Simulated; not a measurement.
# CoO: parallel and opposed starts

A self-consistent run ends on one state, which hangs on the start. Several orders of CoO are therefore started and their energies compared.

Main program and level: unnamed code; PBEsol with U = 3.5 eV on Co d; plane-wave spin-polarised DFT, collinear, default PAW files, self-consistent single point.

Report form: the programs' logs are mostly left out.

### Step 1. Starting point

It takes space group R-3m (No. 166, trigonal). Conventional cell: a = 3.011 Å, b = 3.011 Å, c = 7.320 Å, α = 90.00°, β = 90.00°, γ = 120.00°. Co has 6 O at 2.12 Å nearest. O has 6 Co at 2.12 Å nearest. Farther neighbours and most contacts between anions are not listed.

As a file:

```cif
data_structure
_symmetry_space_group_name_H-M 'R-3m:H'
_symmetry_Int_Tables_number 166
_cell_length_a 3.0109
_cell_length_b 3.0109
_cell_length_c 7.3198
_cell_angle_alpha 90.000
_cell_angle_beta 90.000
_cell_angle_gamma 120.000
_cell_volume 57.47
loop_
_atom_site_label
_atom_site_type_symbol
_atom_site_symmetry_multiplicity
_atom_site_Wyckoff_symbol
_atom_site_fract_x
_atom_site_fract_y
_atom_site_fract_z
_atom_site_occupancy
Co1 Co 3 a 0.00000 0.00000 0.00000 1
O1 O 3 b 0.33333 0.66667 0.16667 1
```

### Step 2. Order 1, typed as ferro +

The first start has every moment pointing the same way.

Contents of input.yaml:

```yaml
crystal:
  lattice:
    - [1.5054695445, 0.8691832468, 2.4399269062]
    - [-1.5054695445, 0.8691832468, 2.4399269062]
    - [0.0, -1.7383664936, 2.4399269062]
  atoms:
    - { symbol: Co, position: [0.0, 0.0, 0.0], spin: 3.0 }
    - { symbol: O, position: [0.5, 0.5, 0.5] }
magnetization:
  spin_polarized: true
kpoints:
  mp_grid: { grid: [10, 10, 10] }
hamiltonian:
  xc: pbesol
  hubbard:
    sites: [{ species: Co, l: d, u_eff: 3.5 }]
    projectors: ortho-atomic
scf:
  occupations: { method: fermi_dirac, width: 0.05 }
checkpoint:
  write: ground.run
  compress: false
  write_wavefunctions: false
  write_every: 100000
```

Launch:

```
> dft run input.yaml --threads 4 --pin off --max-ram 8192MiB --backend cpu --events-out ev --progress --plain --runs-dir out
```

The job ended after 18 s (4 threads of Arm Neoverse V1, shared host; peak memory 0.81 GiB).

Site moment by atom:

| atom | site moment (μB) |
| --- | --- |
| Co1 | 2.59 |
| O2 | 0.24 |

The run ends ferromagnetic, with moments up to 2.59 μB.

### Step 3. Start 2: antiferro q=(0,1/2,1/2) +−

Wavevectors q are in fractions of the reciprocal vectors of the first cell as typed.

Now an order with opposed moments, at the same cutoff and smearing.

To compare like with like, the orbital state of the lowest run so far is carried over.

This order needs a doubled cell of 4 atoms.

Contents of input.yaml:

```yaml
crystal:
  lattice:
    - [1.5054695445, 0.8691832468, 2.4399269062]
    - [-3.010939089, 1.7383664936, 4.8798538124]
    - [-1.5054695445, -0.8691832468, 4.8798538124]
  atoms:
    - { symbol: Co, position: [0.0, 0.0, 0.0], spin: 3.0 }
    - { symbol: Co, position: [0.0, 0.5, 0.0], spin: -3.0 }
    - { symbol: O, position: [0.5, 0.0, 0.5] }
    - { symbol: O, position: [0.5, 0.5, 0.5] }
magnetization:
  spin_polarized: true
kpoints:
  mp_grid: { grid: [10, 5, 10] }
hamiltonian:
  xc: pbesol
  hubbard:
    occupation_matrices:
      a0_more:
        matrix:
          - [0.998, 0.0, 0.0, 0.0, 0.0]
          - [0.0, 0.9971, 0.0, 0.0, -0.0006]
          - [0.0, 0.0, 0.9971, -0.0006, 0.0]
          - [0.0, 0.0, -0.0006, 0.9976, 0.0]
          - [0.0, -0.0006, 0.0, 0.0, 0.9976]
      a0_less:
        matrix:
          - [0.0574, 0.0, 0.0, 0.0, 0.0]
          - [0.0, 0.5875, 0.0, 0.0, -0.4201]
          - [0.0, 0.0, 0.5875, -0.4201, 0.0]
          - [0.0, 0.0, -0.4201, 0.5456, 0.0]
          - [0.0, -0.4201, 0.0, 0.0, 0.5456]
    sites:
      - { site: 0, l: d, u_eff: 3.5, starting_ns: [{ spin: up, occupation_matrix: a0_more }, { spin: down, occupation_matrix: a0_less }] }
      - { site: 1, l: d, u_eff: 3.5, starting_ns: [{ spin: up, occupation_matrix: a0_less }, { spin: down, occupation_matrix: a0_more }] }
    projectors: ortho-atomic
scf:
  occupations: { method: fermi_dirac, width: 0.05 }
  lower_state_search: "off"
checkpoint:
  write: ground.run
  compress: false
  write_wavefunctions: false
  write_every: 100000
```

Run time: 4.4 s. Hardware: 4 threads; peak memory 0.55 GiB.

Site moment by atom:

```
atom  site moment (μB)
 Co1              2.58
 Co2             -2.58
  O3             -0.08
  O4              0.08
```

The run ends antiferromagnetic, with moments up to 2.58 μB, 9.89 meV an atom above the first run in free energy.

### Step 4. Order 3, typed as antiferro q=(0,0,1/2) +−

The density is converged from the given moments; the state reached depends on that start.

The shells start from the occupation matrices of the lowest run so far, in the hope that the orders share one orbital state.

This order needs a doubled cell of 4 atoms.

This run holds the same structure in another cell (b 5.992 → 2.996 Å, c 5.180 → 5.992 Å, α 30.2 → 60.3°, β 55.1 → 60.3°).

input.yaml, the sections that differ from step 3:

```yaml
crystal:
  lattice:
    - [1.5054695445, 0.8691832468, 2.4399269062]
    - [-1.5054695445, 0.8691832468, 2.4399269062]
    - [0.0, -3.4767329872, 4.8798538124]
  atoms:
    - { symbol: Co, position: [0.0, 0.0, 0.0], spin: 3.0 }
    - { symbol: Co, position: [0.0, 0.0, 0.5], spin: -3.0 }
    - { symbol: O, position: [0.5, 0.5, 0.25] }
    - { symbol: O, position: [0.5, 0.5, 0.75] }
kpoints:
  mp_grid: { grid: [10, 10, 5] }
# magnetization, hamiltonian, scf, checkpoint: as in step 3
```

The job ended after 8.7 s (4 threads; peak memory 0.56 GiB; 34 s of CPU time).

Site moment by atom:

```csv
atom,site moment (μB)
Co1,2.52
Co2,-2.52
O3,0.00
O4,0.00
```

The run ends antiferromagnetic, with moments up to 2.52 μB, 47.2 meV an atom below the first run in free energy.

### Step 5. Run 4 (antiferro q=(1/2,1/2,1/2) +−)

A self-consistent run from these starting moments shows which magnetic state they lead to.

To compare like with like, the orbital state of the lowest run so far is carried over.

The cell is doubled to 4 atoms to hold this order.

This run holds the same structure in another cell (a 2.996 → 5.992 Å, b 2.996 → 5.180 Å, c 5.992 → 5.180 Å, α 60.3 → 33.8°, β 60.3 → 30.2°, γ 60.3 → 30.2°).

Contents of input.yaml:

```yaml
crystal:
  lattice:
    - [3.010939089, 1.7383664936, 4.8798538124]
    - [0.0, 1.7383664936, 4.8798538124]
    - [1.5054695445, -0.8691832468, 4.8798538124]
  atoms:
    - { symbol: Co, position: [0.0, 0.0, 0.0], spin: 3.0 }
    - { symbol: Co, position: [0.5, 0.0, 0.0], spin: -3.0 }
    - { symbol: O, position: [0.75, 0.5, 0.5] }
    - { symbol: O, position: [0.25, 0.5, 0.5] }
magnetization:
  spin_polarized: true
kpoints:
  mp_grid: { grid: [5, 10, 10] }
hamiltonian:
  xc: pbesol
  hubbard:
    occupation_matrices:
      a0_more:
        matrix:
          - [0.998, 0.0, 0.0001, 0.0002, 0.0]
          - [0.0, 0.9931, 0.0, 0.0, -0.0021]
          - [0.0001, 0.0, 0.9936, -0.0022, 0.0]
          - [0.0002, 0.0, -0.0022, 0.9947, 0.0]
          - [0.0, -0.0021, 0.0, 0.0, 0.9955]
      a0_less:
        matrix:
          - [0.0542, 0.0, -0.0175, 0.0187, 0.0]
          - [0.0, 0.5943, 0.0, 0.0, -0.4106]
          - [-0.0175, 0.0, 0.5893, -0.4112, 0.0]
          - [0.0187, 0.0, -0.4112, 0.5668, 0.0]
          - [0.0, -0.4106, 0.0, 0.0, 0.565]
    sites:
      - { site: 0, l: d, u_eff: 3.5, starting_ns: [{ spin: up, occupation_matrix: a0_more }, { spin: down, occupation_matrix: a0_less }] }
      - { site: 1, l: d, u_eff: 3.5, starting_ns: [{ spin: up, occupation_matrix: a0_less }, { spin: down, occupation_matrix: a0_more }] }
    projectors: ortho-atomic
scf:
  occupations: { method: fermi_dirac, width: 0.05 }
  lower_state_search: "off"
checkpoint:
  write: ground.run
  compress: false
  write_wavefunctions: false
  write_every: 100000
```

Elapsed: 4.2 s, on 4 threads; peak memory 0.53 GiB.

The run ends antiferromagnetic, with moments up to 2.52 μB, 52.2 meV an atom below the first run in free energy.

### Step 6. Order 5, typed as antiferro q=(0,0,1/2) +−

An open shell under U can end in several orbital states, so this order is run again from the occupation matrices of the lowest run so far.

Contents of input.yaml:

```yaml
crystal:
  lattice:
    - [1.5054695445, 0.8691832468, 2.4399269062]
    - [-1.5054695445, 0.8691832468, 2.4399269062]
    - [0.0, -3.4767329872, 4.8798538124]
  atoms:
    - { symbol: Co, position: [0.0, 0.0, 0.0], spin: 3.0 }
    - { symbol: Co, position: [0.0, 0.0, 0.5], spin: -3.0 }
    - { symbol: O, position: [0.5, 0.5, 0.25] }
    - { symbol: O, position: [0.5, 0.5, 0.75] }
magnetization:
  spin_polarized: true
kpoints:
  mp_grid: { grid: [10, 10, 5] }
hamiltonian:
  xc: pbesol
  hubbard:
    occupation_matrices:
      a0_more:
        matrix:
          - [0.998, 0.0, 0.0, 0.0, 0.0]
          - [0.0, 0.9938, 0.0, 0.0, -0.0023]
          - [0.0, 0.0, 0.9938, -0.0023, 0.0]
          - [0.0, 0.0, -0.0023, 0.9945, 0.0]
          - [0.0, -0.0023, 0.0, 0.0, 0.9945]
      a0_less:
        matrix:
          - [0.057, 0.0, 0.0, 0.0, 0.0]
          - [0.0, 0.5949, 0.0, 0.0, -0.4112]
          - [0.0, 0.0, 0.5947, -0.4112, 0.0]
          - [0.0, 0.0, -0.4112, 0.563, 0.0]
          - [0.0, -0.4112, 0.0, 0.0, 0.5629]
    sites:
      - { site: 0, l: d, u_eff: 3.5, starting_ns: [{ spin: up, occupation_matrix: a0_more }, { spin: down, occupation_matrix: a0_less }] }
      - { site: 1, l: d, u_eff: 3.5, starting_ns: [{ spin: up, occupation_matrix: a0_less }, { spin: down, occupation_matrix: a0_more }] }
    projectors: ortho-atomic
scf:
  occupations: { method: fermi_dirac, width: 0.05 }
  lower_state_search: "off"
checkpoint:
  write: ground.run
  compress: false
  write_wavefunctions: false
  write_every: 100000
```

Wall time 9.1 s (4 threads); peak memory 0.57 GiB.

The run ends antiferromagnetic, with moments up to 2.52 μB, 47.2 meV an atom below the first run in free energy.

It ends on the same state as the earlier run of this order.

### Step 7. Start 6: ferro +

The same order again, its shells started from the orbital state of the lowest run.

input.yaml, as its differences from that of step 6:

```diff
@@ -4,8 +4,6 @@
     - [-1.5054695445, 0.8691832468, 2.4399269062]
-    - [0.0, -3.4767329872, 4.8798538124]
+    - [0.0, -1.7383664936, 2.4399269062]
   atoms:
     - { symbol: Co, position: [0.0, 0.0, 0.0], spin: 3.0 }
-    - { symbol: Co, position: [0.0, 0.0, 0.5], spin: -3.0 }
-    - { symbol: O, position: [0.5, 0.5, 0.25] }
-    - { symbol: O, position: [0.5, 0.5, 0.75] }
+    - { symbol: O, position: [0.5, 0.5, 0.5] }
 magnetization:
@@ -13,3 +11,3 @@
 kpoints:
-  mp_grid: { grid: [10, 10, 5] }
+  mp_grid: { grid: [10, 10, 10] }
 hamiltonian:
@@ -34,3 +32,2 @@
       - { site: 0, l: d, u_eff: 3.5, starting_ns: [{ spin: up, occupation_matrix: a0_more }, { spin: down, occupation_matrix: a0_less }] }
-      - { site: 1, l: d, u_eff: 3.5, starting_ns: [{ spin: up, occupation_matrix: a0_less }, { spin: down, occupation_matrix: a0_more }] }
     projectors: ortho-atomic
```

It took 3.9 s on 4 threads; peak memory 0.43 GiB; 14 s of CPU time.

The run ends ferromagnetic, with moments up to 2.59 μB.

It ends on the same state as the earlier run of this order.

### Step 8. Run 7 (antiferro q=(0,1/2,1/2) +−)

An open shell under U can end in several orbital states, so this order is run again from the occupation matrices of the lowest run so far.

input.yaml, as its differences from that of step 7:

```diff
@@ -3,6 +3,8 @@
     - [1.5054695445, 0.8691832468, 2.4399269062]
-    - [-1.5054695445, 0.8691832468, 2.4399269062]
-    - [0.0, -1.7383664936, 2.4399269062]
+    - [-3.010939089, 1.7383664936, 4.8798538124]
+    - [-1.5054695445, -0.8691832468, 4.8798538124]
   atoms:
     - { symbol: Co, position: [0.0, 0.0, 0.0], spin: 3.0 }
+    - { symbol: Co, position: [0.0, 0.5, 0.0], spin: -3.0 }
+    - { symbol: O, position: [0.5, 0.0, 0.5] }
     - { symbol: O, position: [0.5, 0.5, 0.5] }
@@ -11,3 +13,3 @@
 kpoints:
-  mp_grid: { grid: [10, 10, 10] }
+  mp_grid: { grid: [10, 5, 10] }
 hamiltonian:
@@ -32,2 +34,3 @@
       - { site: 0, l: d, u_eff: 3.5, starting_ns: [{ spin: up, occupation_matrix: a0_more }, { spin: down, occupation_matrix: a0_less }] }
+      - { site: 1, l: d, u_eff: 3.5, starting_ns: [{ spin: up, occupation_matrix: a0_less }, { spin: down, occupation_matrix: a0_more }] }
     projectors: ortho-atomic
```

Run time: 6.8 s. Hardware: 4 threads; peak memory 0.69 GiB; 26 s of CPU time.

The run ends antiferromagnetic, with moments up to 2.58 μB, 9.89 meV an atom above the first run in free energy.

It ends on the same state as the earlier run of this order.

### Step 9. Energies of the orders

Lowest of the starts tried; no proof of the ground state. Ranking, by row:

| typed order | final state | order kept | energy over the lowest (meV an atom) | energy (meV a magnetic atom) | largest moment (μB) | net moment (μB a cell) | atoms |
| --- | --- | --- | --- | --- | --- | --- | --- |
| antiferro q=(1/2,1/2,1/2) +- | antiferromagnetic | yes | 0 | 0 | 2.516 | 0 | 4 |
| antiferro q=(0,0,1/2) +- | antiferromagnetic | yes | 5.059 | 10.12 | 2.519 | 0 | 4 |
| ferro + | ferromagnetic | yes | 52.24 | 104.5 | 2.592 | 3 | 2 |
| antiferro q=(0,1/2,1/2) +- | antiferromagnetic | yes | 62.13 | 124.3 | 2.584 | 0 | 4 |

### Step 10. Check by the couplings

Couplings from a run on the lowest state (constrained moments), the nearest shells, then any above a tenth of the largest J:

| pair | distance (Å) | mean J (meV) | range within the shell (meV) |
| --- | --- | --- | --- |
| Co–Co | 3.00 | 0.389 | 0 |
| Co–Co | 3.01 | 1.94 | 0 |
| Co–Co | 4.25 | -7.70 | 0 |
| Co–Co | 5.18 | 0.0335 | 0 |
| Co–Co | 5.21 | 0.00788 | 0 |
| Co–Co | 5.22 | 0.0110 | 0 |
| Co–Co | 5.99 | -0.122 | 0 |
| Co–Co | 6.02 | -0.118 | 0 |

With E = −Σ J e·e over ordered pairs, summed pair by pair out to 9.48 Å, the orders cost (meV a magnetic atom):

| typed order | self-consistent | from the couplings |
| --- | --- | --- |
| antiferro q=(1/2,1/2,1/2) +- | 0.0 | 0.0 |
| antiferro q=(0,0,1/2) +- | 10.1 | 11.9 |
| ferro + | 104.5 | 88.2 |
| antiferro q=(0,1/2,1/2) +- | 124.3 | 105.7 |

### Step 11. Outcome

- lowest state found: antiferromagnetic (typed antiferro q=(1/2,1/2,1/2) +−)
- largest site moment in that state: 2.52 μB
- net moment a cell in that state: 0 μB
- next state: antiferromagnetic, 10.1 meV a magnetic atom higher

What this shows: Of the runs that finished, the antiferromagnetic state from the start «antiferro q=(1/2,1/2,1/2) +−» lies lowest, with moments up to 2.52 μB, 10 meV a magnetic atom below the next, another antiferromagnetic state. The moments on Co change by no more than 3 % between the orders, so they keep their size. The couplings rank the orders as the self-consistent runs do; the largest miss is 18.5 meV, on an order at 124 meV.

To bear in mind: Only 4 distinct collinear end states were compared; further patterns, canted and longer-period orders are not in the ranking. The cell is a computed entry of a database, at its computed volume; whether it is the phase that this substance takes at low temperature was not checked, so the results belong to this structure alone. The program's own search for lower states was off in the run that this rests on.

[Logs and program files are shortened in this print: banners, set-up blocks, solver, clock and traceback lines can be left out without a mark of their own.]

[Logs are printed without paths, hosts, clocks, repeated set-up lines and the standing remarks that a program may print on its own settings, such as how far it seeks lower states.]

[Hosts, paths, dates, database ids (printed as entryN), source tags and the programs' standing remarks are cut or masked in the printed files.]

[Where a cell is said to come from a database of computed structures, the database is the Materials Project.]
